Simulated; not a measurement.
In doubt: one-shot GW on d or f shells is unsure, so the values of those runs are not to be relied on.

Two G0W0 runs on K2RbCoF6 (Fm-3m).

Symmetry: Fm-3m, No. 225, cubic system. The conventional cell has a = 8.955 Å, b = 8.955 Å, c = 8.955 Å, α = 90.00°, β = 90.00°, γ = 90.00°. Nearest to K lie 12 F at 3.19 Å. Nearest to Rb lie 6 F at 2.61 Å. Nearest to Co lie 6 F at 1.87 Å. Nearest to F lie 1 Co at 1.87 Å and 1 Rb at 2.61 Å and 4 K at 3.19 Å. Farther neighbours and most contacts between anions are not listed.

```
K Rb Co F
1.0
     0.00000    4.47737    4.47737
     4.47737    0.00000    4.47737
     4.47737    4.47737    0.00000
K Rb Co F
2 1 1 6
Direct
  0.75000 0.75000 0.75000
  0.25000 0.25000 0.25000
  0.50000 0.50000 0.50000
  0.00000 0.00000 0.00000
  0.79126 0.20874 0.20874
  0.20874 0.20874 0.79126
  0.20874 0.79126 0.79126
  0.20874 0.79126 0.20874
  0.79126 0.20874 0.79126
  0.79126 0.79126 0.20874
```

The cell and positions are those that the Materials Project relaxed with its own functionals (PBE, PBE+U or r2SCAN), kept fixed.

The first (start PBE, 4×4×4 mesh, 984 empty bands, screening to 180 eV, PAW set soft_1 files; 1 × NVIDIA H100 80GB HBM3 (shared by 6 runs) with 2 threads of AMD EPYC 7R13 (Zen 3), shared host) gave, on its mesh: starting gap 1.57 eV, G0W0 gap 4.96 eV, RPA ε∞ (mean) 2.16, 49 s.

Question: The second changes empty bands from 984 to 457 and screening cutoff (eV) from 180.0 to 108. What does it give?

It gave: starting gap 1.57 eV, G0W0 gap 5.20 eV, RPA ε∞ (mean) 2.17, 23 s. The G0W0 gap moves by +0.24 eV, +0.00 eV from the start and +0.24 eV from the correction. Σc changes by −0.0002 eV at the valence top and +0.24 eV at the conduction bottom, and Σx − Vxc between them by +0.00 eV.

Limits: not at the basis limit; no spin polarisation; d states lean on the start; no spin-orbit coupling.

[Paths, hosts, dates, memory and timing lines, banners, echoed tables and standing remarks are left out of the program output.]

[Logs are printed without paths, hosts, clocks, repeated set-up lines and the standing remarks that a program may print on its own settings, such as how far it seeks lower states.]

[Runs of the session that timed out or met a known fault of the program may be left out.]

[Cells called generated may have been cut or substituted from an entry of the Crystallography Open Database or the Materials Project.]

[Hosts, paths, dates, database ids (printed as entryN), source tags and the programs' standing remarks are cut or masked in the printed files.]
